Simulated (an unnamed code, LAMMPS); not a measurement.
**A ladder of settings on amorphous Si0.7Ge0.3 (120 atoms)**

Aim: see how far forces, energy and pressure of amorphous Si0.7Ge0.3 (120 atoms) move when the settings change, and what each change costs. A setting counts as converged where the r.m.s. difference of forces stays under 1 % of the r.m.s. force.

Method: Kohn-Sham DFT, PBE, PAW (set soft_2), plane waves, in the unnamed code.

## Step 1: Set-up

The cell holds 120 atoms: 84 Si and 36 Ge. Its edges and angles: a = 13.770 Å, b = 13.770 Å, c = 13.770 Å, α = 90.0°, β = 90.0°, γ = 90.0°. 120 atoms (84 Si, 36 Ge) placed at random at 3.16 g/cm³, melted at 3500 K for 10 ps at fixed volume with the Tersoff potential (Tersoff, Phys. Rev. B 39, 5566 (1989)). Quenched from 3500 K to 700 K at 10 K/ps and fixed volume, held 5 ps, then minimised at fixed cell.

Before any run, some limits are plain. The quench rate of 10 K/ps far exceeds what a furnace or splat quench reaches, so expect more defects and frozen-in strain than in a real sample. The network of bonds at the start is that of the classical potential that made the cell, and needn't be the one that DFT or experiment would give. The Brillouin zone is sampled at Γ only, in a cell whose shortest periodic width is 14 Å.

## Step 2: Making the structure

A classical potential supplies the starting structure, since it reaches far longer times than DFT.

This step: classical MD, Tersoff potential (Tersoff, Phys. Rev. B 39, 5566 (1989)) (LAMMPS 22 Jul 2025 - Update 4).

Input file in.lmp:

```
# melt-quench of Si84Ge36
units metal
atom_style atomic
boundary p p p
region box block 0 13.7704 0 13.7704 0 13.7704
create_box 2 box
mass 1 28.0850   # Si
mass 2 72.6300   # Ge
create_atoms 1 random 84 413304 NULL overlap 2.01 maxtry 2000
create_atoms 2 random 36 413311 NULL overlap 2.01 maxtry 2000
pair_style tersoff
pair_coeff * * SiCGe.tersoff Si(D) Ge
neigh_modify delay 0 every 1 check yes
thermo_style custom step time temp pe press density
thermo_modify norm yes
timestep 0.001
thermo 100
min_style cg
minimize 1e-4 1e-4 200 2000
reset_timestep 0
velocity all create 3500 413305 mom yes dist gaussian
fix lim all nve/limit 0.05
fix lan all langevin 3500 3500 0.1 413306 zero yes
thermo 500
run 1000 post no
unfix lim
unfix lan
thermo 1666
fix md all nvt temp 3500 3500 0.1
run 10000 post no
unfix md
thermo 28000
fix md all nvt temp 3500 700 0.1
run 280000 post no
unfix md
thermo 2500
fix md all nvt temp 700 700 0.1
run 5000 post no
unfix md
thermo 100
min_style cg
minimize 0 1e-3 2000 20000
write_dump all custom glass.dump id type xs ys zs modify sort id
```

Launch:

```sh
lmp -in in.lmp -log none -nocite
```

Numbers of over 12 decimals in the logs are rounded to 6 here.

Output:

```text
LAMMPS (22 Jul 2025 - Update 4)
Created orthogonal box = (0 0 0) to (13.7704 13.7704 13.7704)
Created 84 atoms
Created 36 atoms
   Step          Time           Temp          PotEng         Press         Density
         0   0              0             -2.2179319      66762.082      3.1630019
        36   0.036          0             -3.4428148      18451.557      3.1630019
Minimization stats:
  Stopping criterion = energy tolerance
  Energy initial, next-to-last, final =
     -2.21793193602394  -3.44269067008989  -3.44281475390367
  Force two-norm initial, final = 89.920569 3.6033346
[... 33 lines left out ...]
    295000   295            686.77253     -4.0516522     -8690.7962      3.1630019
    296000   296            695.62403     -4.0315141     -8391.5612      3.1630019
   Step          Time           Temp          PotEng         Press         Density
    296000   296            695.62403     -4.0315141     -8391.5612      3.1630019
    296082   296.082        695.62403     -4.1322778     -12944.759      3.1630019
Minimization stats:
  Stopping criterion = force tolerance
  Energy initial, next-to-last, final =
     -4.03151407200836  -4.13227777928767  -4.13227777937904
  Force two-norm initial, final = 18.093076 0.00047857704
  Iterations, force evaluations = 82 283
```

## Step 3: Plane-wave single point

The first run fixes the reference, at a cutoff of 420 eV.

Input file input.yaml:

```yaml
crystal:
  lattice:
    - [13.7704, 0.0, 0.0]
    - [0.0, 13.7704, 0.0]
    - [0.0, 0.0, 13.7704]
  atoms:
    - { symbol: Si, position: [0.67576, 0.75986, 0.59101] }
    - { symbol: Si, position: [0.89891, 0.45568, 0.98957] }
    - { symbol: Si, position: [0.93853, 0.36116, 0.64762] }
    - { symbol: Si, position: [0.89165, 0.42953, 0.16419] }
    - { symbol: Si, position: [0.91131, 0.66103, 0.72598] }
    - { symbol: Si, position: [0.89242, 0.97637, 0.49783] }
    - { symbol: Si, position: [0.11113, 0.8167, 0.56214] }
    - { symbol: Si, position: [0.33663, 0.99012, 0.64322] }
    - { symbol: Si, position: [0.81891, 0.88286, 0.90369] }
    - { symbol: Si, position: [0.32969, 0.92294, 0.17006] }
    - { symbol: Si, position: [0.70796, 0.75038, 0.40929] }
    - { symbol: Si, position: [0.48698, 0.60474, 0.50151] }
    - { symbol: Si, position: [0.64286, 0.39713, 0.15041] }
    - { symbol: Si, position: [0.46674, 0.68764, 0.23697] }
    - { symbol: Si, position: [0.23796, 0.30405, 0.15488] }
    - { symbol: Si, position: [0.0899, 0.9269, 0.88137] }
    - { symbol: Si, position: [0.44512, 0.41405, 0.95217] }
    - { symbol: Si, position: [0.75101, 0.92253, 0.40814] }
    - { symbol: Si, position: [0.74882, 0.48944, 0.2454] }
    - { symbol: Si, position: [0.62447, 0.8916, 0.13603] }
    - { symbol: Si, position: [0.16365, 0.45559, 0.14714] }
    - { symbol: Si, position: [0.86388, 0.5252, 0.4668] }
    - { symbol: Si, position: [0.25293, 0.07427, 0.37358] }
    - { symbol: Si, position: [0.87723, 0.69049, 0.42007] }
    - { symbol: Si, position: [0.48788, 0.95391, 0.23059] }
    - { symbol: Si, position: [0.10549, 0.66086, 0.98015] }
    - { symbol: Si, position: [0.92174, 0.04885, 0.66098] }
    - { symbol: Si, position: [0.14674, 0.25338, 0.53451] }
    - { symbol: Si, position: [0.13176, 0.09132, 0.4886] }
    - { symbol: Si, position: [0.28804, 0.04811, 0.05819] }
    - { symbol: Si, position: [0.07977, 0.80599, 0.21171] }
    - { symbol: Si, position: [0.9093, 0.22459, 0.38101] }
    - { symbol: Si, position: [0.18835, 0.7102, 0.12176] }
    - { symbol: Si, position: [0.99689, 0.3207, 0.49116] }
    - { symbol: Si, position: [0.55445, 0.8428, 0.83472] }
    - { symbol: Si, position: [0.3293, 0.53454, 0.9103] }
    - { symbol: Si, position: [0.00943, 0.14665, 0.14058] }
    - { symbol: Si, position: [0.98635, 0.07442, 0.4007] }
    - { symbol: Si, position: [0.58951, 0.4605, 0.50962] }
    - { symbol: Si, position: [0.88864, 0.7181, 0.1552] }
    - { symbol: Si, position: [0.93072, 0.13191, 0.98276] }
    - { symbol: Si, position: [0.36658, 0.37093, 0.69213] }
    - { symbol: Si, position: [0.52512, 0.73838, 0.39349] }
    - { symbol: Si, position: [0.62123, 0.98639, 0.50148] }
    - { symbol: Si, position: [0.3316, 0.5382, 0.73481] }
    - { symbol: Si, position: [0.40388, 0.53118, 0.26831] }
    - { symbol: Si, position: [0.64109, 0.15917, 0.51585] }
    - { symbol: Si, position: [0.61134, 0.6395, 0.70011] }
    - { symbol: Si, position: [0.47124, 0.15369, 0.87745] }
    - { symbol: Si, position: [0.33492, 0.07725, 0.79686] }
    - { symbol: Si, position: [0.94646, 0.81596, 0.51728] }
    - { symbol: Si, position: [0.94944, 0.95728, 0.98288] }
    - { symbol: Si, position: [0.48312, 0.20535, 0.47755] }
    - { symbol: Si, position: [0.24581, 0.5813, 0.2232] }
    - { symbol: Si, position: [0.16893, 0.97206, 0.60615] }
    - { symbol: Si, position: [0.4121, 0.83024, 0.66728] }
    - { symbol: Si, position: [0.36318, 0.50641, 0.43289] }
    - { symbol: Si, position: [0.69643, 0.13551, 0.2408] }
    - { symbol: Si, position: [0.07865, 0.22421, 0.9338] }
    - { symbol: Si, position: [0.02009, 0.46827, 0.4144] }
    - { symbol: Si, position: [0.7459, 0.25504, 0.13312] }
    - { symbol: Si, position: [0.48468, 0.38813, 0.21546] }
    - { symbol: Si, position: [0.02439, 0.49456, 0.24274] }
    - { symbol: Si, position: [0.7671, 0.20289, 0.97044] }
    - { symbol: Si, position: [0.81876, 0.94206, 0.74389] }
    - { symbol: Si, position: [0.17028, 0.50223, 0.97985] }
    - { symbol: Si, position: [0.39314, 0.3218, 0.08515] }
    - { symbol: Si, position: [0.35346, 0.75769, 0.11983] }
    - { symbol: Si, position: [0.64817, 0.3442, 0.76278] }
    - { symbol: Si, position: [0.03214, 0.01475, 0.24868] }
    - { symbol: Si, position: [0.83138, 0.71212, 0.87387] }
    - { symbol: Si, position: [0.58171, 0.89806, 0.65791] }
    - { symbol: Si, position: [0.49099, 0.92787, 0.40166] }
    - { symbol: Si, position: [0.65732, 0.70018, 0.85271] }
    - { symbol: Si, position: [0.16642, 0.17455, 0.0755] }
    - { symbol: Si, position: [0.4427, 0.65189, 0.66244] }
    - { symbol: Si, position: [0.90458, 0.26356, 0.21048] }
    - { symbol: Si, position: [0.60582, 0.46229, 0.99678] }
    [... 36 atom lines left out ...]
    - { symbol: Ge, position: [0.19526, 0.9256, 0.28879] }
    - { symbol: Ge, position: [0.65395, 0.92484, 0.96138] }
    - { symbol: Ge, position: [0.74326, 0.66448, 0.242] }
    - { symbol: Ge, position: [0.57538, 0.63558, 0.98924] }
    - { symbol: Ge, position: [0.84902, 0.51274, 0.63977] }
    - { symbol: Ge, position: [0.08801, 0.70175, 0.69892] }
kpoints:
  mp_grid: { grid: [1, 1, 1] }
hamiltonian:
  xc: pbe
scf:
  occupations: { method: gaussian, width: 0.025 }
output:
  forces: true
  stress: true
  populations: intrinsic
  dos:
    method: { smearing: { sigma: 0.1 } }
    de: 0.1
    projected: { site_lists: { Ge: [Ge], Si: [Si] } }
  eigenvalues: true
  write_density: true
  write_potential: true
  volumetric_format: npy
```

Launch:

```sh
dft run input.yaml --threads 4 --pin off --max-ram 8192MiB --backend cpu --events-out ev --progress --plain --runs-dir out
```

Output:

```text
Engine: dft, aarch64-unknown-linux-gnu
Pseudopotentials: kind: paw
Pseudopotential: Si, paw, valence charge 4, recommended cutoff 420 eV (normal), Si.paw
Pseudopotential: Ge, paw, valence charge 14, recommended cutoff 420 eV (normal), Ge.paw
[... 5 lines on functional and potentials left out ...]
Crystal: 120 atoms, lattice volume = 2611.197 Å³
Basis set: ecut = 420 eV, 50883 PW (Γ), exchange–correlation on 192×192×192 points (8 copies of the dense FFT grid, shifted against one another)
Bands: 540, of which v1, the nominal top of the filled ones, is band 420 counted from 1 (419 counted from 0)
Symmetry: 1 space group operations
Space group: P1 (ITA 1), of the structure as read, at distance tolerance 1.4e-4 Å
k-points: 1
[... 5 lines on functional and potentials left out ...]
Initial density: superposition of atomic densities (neutral atoms: chi_scale 0, normalization atom), corrected by the library's trained network
Initial wavefunctions: pseudopotential atomic-orbital guess
Functional: x = pbe(κ = 0.804, μ = 0.219515), c = pbe(β = 0.066725)
SCF iter   1: F=—  HF=-207998.802100 eV  |F-HF|=—  |Δ(HF+E_count)|=         —  Δρ=3.29e-3  dr2=1.18e0  ethr=1.77e-3  ⟨swp⟩=6.0  Hψ=2174  notcnv=0  defer=30
preconditioner: auto → LDOS  [insulator: Δε(μ)=0.045 eV  Ē_g=7.589 eV  σ=0.025 eV  W_gap=0.80  n_scr=484 (ndim 8)  ℏωp=15.9 eV  f_vac=0.012  D(μ)=40.52/eV (n_scr^D=202)  ε∞_Penn≈5.4  β→1.0]
SCF iter   2: F=—  HF=-207998.720958 eV  |F-HF|=—  |Δ(HF+E_count)|=   8.11e-2  Δρ=2.13e-3  dr2=5.85e-1  ethr=1.40e-4  ⟨swp⟩=3.0  Hψ=754  notcnv=0  defer=113
SCF iter   3: F=—  HF=-207998.662145 eV  |F-HF|=—  |Δ(HF+E_count)|=   5.88e-2  Δρ=7.84e-4  dr2=8.29e-2  ethr=6.96e-5  ⟨swp⟩=3.0  Hψ=598  notcnv=0  defer=113
SCF iter   4: F=—  HF=-207998.654711 eV  |F-HF|=—  |Δ(HF+E_count)|=   7.43e-3  Δρ=3.43e-4  dr2=1.21e-2  ethr=9.87e-6  ⟨swp⟩=2.0  Hψ=531  notcnv=0  defer=113
SCF iter   5: F=—  HF=-207998.653390 eV  |F-HF|=—  |Δ(HF+E_count)|=   1.32e-3  Δρ=1.75e-4  dr2=2.56e-3  ethr=1.44e-6  ⟨swp⟩=2.0  Hψ=574  notcnv=0  defer=113
SCF iter   6: F=—  HF=-207998.653112 eV  |F-HF|=—  |Δ(HF+E_count)|=   2.79e-4  Δρ=8.76e-5  dr2=7.20e-4  ethr=3.04e-7  ⟨swp⟩=2.0  Hψ=820  notcnv=0  defer=113
SCF iter   7: F=—  HF=-207998.652971 eV  |F-HF|=—  |Δ(HF+E_count)|=   1.41e-4  Δρ=3.86e-5  dr2=1.27e-4  ethr=8.57e-8  ⟨swp⟩=2.0  Hψ=745  notcnv=0  defer=113
SCF iter   8: F=—  HF=-207998.652970 eV  |F-HF|=—  |Δ(HF+E_count)|=   5.11e-7  Δρ=1.53e-5  dr2=1.91e-5  ethr=1.51e-8  ⟨swp⟩=2.0  Hψ=590  notcnv=0  defer=113
SCF iter   9: F=—  HF=-207998.653425 eV  |F-HF|=—  |Δ(HF+E_count)|=   4.55e-4  Δρ=7.38e-6  dr2=4.20e-6  ethr=2.27e-9  ⟨swp⟩=2.0  Hψ=819  notcnv=0  defer=113
SCF iter  10: F=—  HF=-207998.653425 eV  |F-HF|=—  |Δ(HF+E_count)|=   2.97e-7  Δρ=2.95e-6  dr2=7.10e-7  ethr=5.00e-10  ⟨swp⟩=2.0  Hψ=837  notcnv=0  defer=113
SCF iter  11: F=—  HF=-207998.653425 eV  |F-HF|=—  |Δ(HF+E_count)|=   5.92e-8  Δρ=1.44e-6  dr2=1.67e-7  ethr=8.45e-11  ⟨swp⟩=2.0  Hψ=837  notcnv=0  defer=113
SCF iter  12: F=-207998.653425 eV  HF=-207998.653425 eV  |F-HF|=3.71e-8  |Δ(HF+E_count)|=   7.39e-9  Δρ=7.34e-7  dr2=4.70e-8  ethr=1.19e-11  ⟨swp⟩=16.0  Hψ=4029  notcnv=0
SCF 1 converged in 12 iterations: F = -207998.653425 eV  dr2 = 4.70e-8
  greatest PAW one-centre occupation: 0.998 electrons in one spin orbital (limit 2), on the Ge atom at site 108 (counted from 0), in its partial waves of l = 2
SCF converged after 12 iterations
Free energy (F): -207998.653425 eV
Harris-Foulkes:  -207998.653425 eV  (|F-HF|=3.71e-8)
Internal energy: -207998.638136 eV  (E = F + TS)
E sigma→0 (E₀):  -207998.645780 eV
Entropy (-TS):   -0.015289 eV (-0.127 meV/atom)
Fermi energy:    6.661566 eV
--- Per-component energies (eV) ---
  E_band       = -5765.143585
  E_kinetic    = 7324.816795
  E_local      = -114940.022289  (includes V_loc(G=0)·N_el)
  E_nonlocal   = 17216.898213
  E_hartree    = 51139.633258
  E_xc         = -7324.090511
  E_vxc        = -6208.747247  (∫ρ·V_xc dr)
  E_paw        = -115761.201148  (= ΣΔE_a)
  E_vpaw       = -11437.367663  (= ΣTr[D̂ρ^β])
  E_aug_tail   = 0.011758  (compensation charges beyond the density's cutoff)
  E_ewald      = -45654.684211
  E_smearing   = -0.015289  (= −TS)
  E_closure    = 0.000000  (closes the sum)
  Σ components = -207998.653425   (vs F -207998.653425, Δ=0.00e0)
--- Forces (eV/Å), atoms counted from 1 ---
  atom   1  Si    -0.15134966    -0.06120069    -0.05584157
  atom   2  Si     0.05303861     0.12956337    -0.23235003
  atom   3  Si    -0.06948827    -0.07943845     0.09070462
  atom   4  Si    -0.02672802    -0.25016879     0.25073749
  atom   5  Si     0.01338976     0.13261142    -0.01328615
  atom   6  Si    -0.22565880    -0.57021690    -0.34607131
  atom   7  Si    -0.13743958    -0.03716495     0.11929800
  atom   8  Si    -0.10628809    -0.14838007     0.03517037
  atom   9  Si     0.28019028    -0.14923681    -0.14350822
  atom  10  Si     0.04960318    -0.13749853    -0.01620944
  atom  11  Si     0.56970277     0.30626845     0.15022040
  atom  12  Si     0.07241266     0.06314750    -0.05930493
  atom  13  Si    -0.23477668     0.33282921     0.05848972
  atom  14  Si    -0.27882147     0.28318027     0.43185902
[...]
atom 119  Ge     0.14419711     0.11085508     0.24373288
  atom 120  Ge    -0.27767355     0.12112527    -0.19617431
  max |Σ_I F_I| component: 4.35e-5 eV/Å
--- Stress (GPa, compression-positive) ---
       -1.260378       0.227651       0.233672
        0.227651      -0.344111      -0.703187
        0.233672      -0.703187       0.318512
  P = ⅓ Tr σ = -0.4287 GPa (-4.287 kbar)
--- Band table (eV) ---
  k-point 0: bands = ["-18.3755", "-18.3740", "-18.3404", "-18.3168", [... 524 levels ...], "10.2865", "10.3320", "10.3441", "10.3605", "10.3892", "10.4108", "10.4259", "10.4437", "10.4620", "10.5020", "10.5287", "10.5500"]
--- intrinsic populations: 120 sites ---
  site symbol       q [e]
     0     Si      4.0024
     1     Si      3.9639
     2     Si      3.9232
[...]
119     Ge     14.0262
  spilling = -0.000000 (of n_electrons = 840.000000)
```

Run time: 74 s. Hardware: 4 threads of Arm Neoverse V1, shared host; peak memory 3.8 GiB; 4.8 min of CPU time.

Reading the cycles: dr2 is the Hartree energy of the density residual (eV), the measure of convergence; HF is the Harris–Foulkes estimate of the energy, which meets the free energy F at convergence.

The run gave:

| Quantity | Value |
| --- | --- |
| free energy | -207998.6534 eV |
| free energy per atom | -1733.3221 eV/atom |
| SCF cycles | 12 |
| pressure | -0.4287 GPa |
| r.m.s. force component | 0.2106 eV/Å |
| longest force | 0.8168 eV/Å |
| Fermi energy | 6.662 eV |
| levels partly filled by over 2 per cent | 2 |

The r.m.s. force component of 0.21 eV/Å and the pressure of -0.43 GPa set the scale for the differences below.

## Step 4: Functional r2SCAN (500 eV)

The meta-GGA r2SCAN uses the kinetic energy density as well as the density and its gradient. Besides, the cutoff goes from 420 to 500 eV.

This step: Kohn-Sham DFT, r2SCAN, PAW (set soft_2), plane waves (unnamed code).

input.yaml, the sections that differ from step 3:

```yaml
hamiltonian:
  xc: r2scan
output:
  forces: true
  stress: true
  populations: true
  dos:
    method: { smearing: { sigma: 0.15 } }
    de: 0.1
    projected: { site_lists: { Ge: [Ge], Si: [Si] } }
  eigenvalues: true
# crystal, kpoints, scf: as in step 3
```

Output:

```text
[...]
Crystal: 120 atoms, lattice volume = 2611.197 Å³
Basis set: ecut = 500 eV, 66539 PW (Γ), exchange–correlation on 432×432×432 points (64 copies of the dense FFT grid, shifted against one another)
Bands: 540, of which v1, the nominal top of the filled ones, is band 420 counted from 1 (419 counted from 0)
Symmetry: 1 space group operations
[...]
k-points: 1
[...]
SCF iter   1: F=—  HF=-208552.338813 eV  |F-HF|=—  |Δ(HF+E_count)|=         —  Δρ=6.34e-3  dr2=2.38e0  dr2_τ=4.72e-1  ethr=1.77e-3  ⟨swp⟩=6.0  Hψ=2177  notcnv=0  defer=36
[...]
SCF iter  11: F=—  HF=-208552.877882 eV  |F-HF|=—  |Δ(HF+E_count)|=   4.16e-8  Δρ=2.39e-6  dr2=5.26e-7  dr2_τ=1.53e-9  ethr=2.20e-10  ⟨swp⟩=2.0  Hψ=592  notcnv=0  defer=113
SCF iter  12: F=-208552.877882 eV  HF=-208552.877882 eV  |F-HF|=5.32e-8  |Δ(HF+E_count)|=   3.54e-8  Δρ=9.97e-7  dr2=7.50e-8  dr2_τ=2.64e-10  ethr=1.19e-11  ⟨swp⟩=11.0  Hψ=2848  notcnv=0
SCF 1 converged in 12 iterations: F = -208552.877882 eV  dr2 = 7.50e-8
[...]
SCF converged after 12 iterations
Free energy (F): -208552.877882 eV
[...]
Internal energy: -208552.866866 eV  (E = F + TS)
E sigma→0 (E₀):  -208552.872374 eV
Entropy (-TS):   -0.011017 eV (-0.092 meV/atom)
Fermi energy:    6.641935 eV
[...]
Σ components = -208552.877882   (vs F -208552.877882, Δ=0.00e0)
--- Forces (eV/Å), atoms counted from 1 ---
  atom   1  Si     0.07198329    -0.06026842     0.07290824
  atom   2  Si     0.04233037     0.17781617    -0.21617093
  atom   3  Si    -0.08921589    -0.12447532     0.15946854
  atom   4  Si     0.07517860    -0.24904970     0.35667236
[...]
atom 120  Ge    -0.18190855     0.02397062    -0.14721334
  max |Σ_I F_I| component: 2.80e-5 eV/Å
--- Stress (GPa, compression-positive) ---
       -3.093604       0.239607       0.306561
        0.239607      -2.033506      -0.769810
        0.306561      -0.769810      -1.274057
  P = ⅓ Tr σ = -2.1337 GPa (-21.337 kbar)
--- Band table (eV) ---
[...]
--- Löwdin populations: 120 sites ---
  site symbol       q [e]
     0     Si      3.9544
     1     Si      3.9182
     2     Si      3.8669
[...]
119     Ge     14.0035
  spilling = 0.005761 (of n_electrons = 840.000000)
```

Wall time 3.5 min (4 threads); peak memory 7.6 GiB; 14 min of CPU time.

The program notes that it cut back its work space to fit the memory limit.

Forces differ from the reference by 74 meV/Å r.m.s., 35 % of their size; the pressure by -1.7 GPa. It took 3.5 min and 12 cycles; the reference's time can't be set against it, since the two runs asked for unlike analyses.

[end of part 1 of 3]

[Logs are printed without paths, hosts, clocks, repeated set-up lines and the standing remarks that a program may print on its own settings, such as how far it seeks lower states.]

[Hosts, paths, dates, database ids (printed as entryN), source tags and the programs' standing remarks are cut or masked in the printed files.]
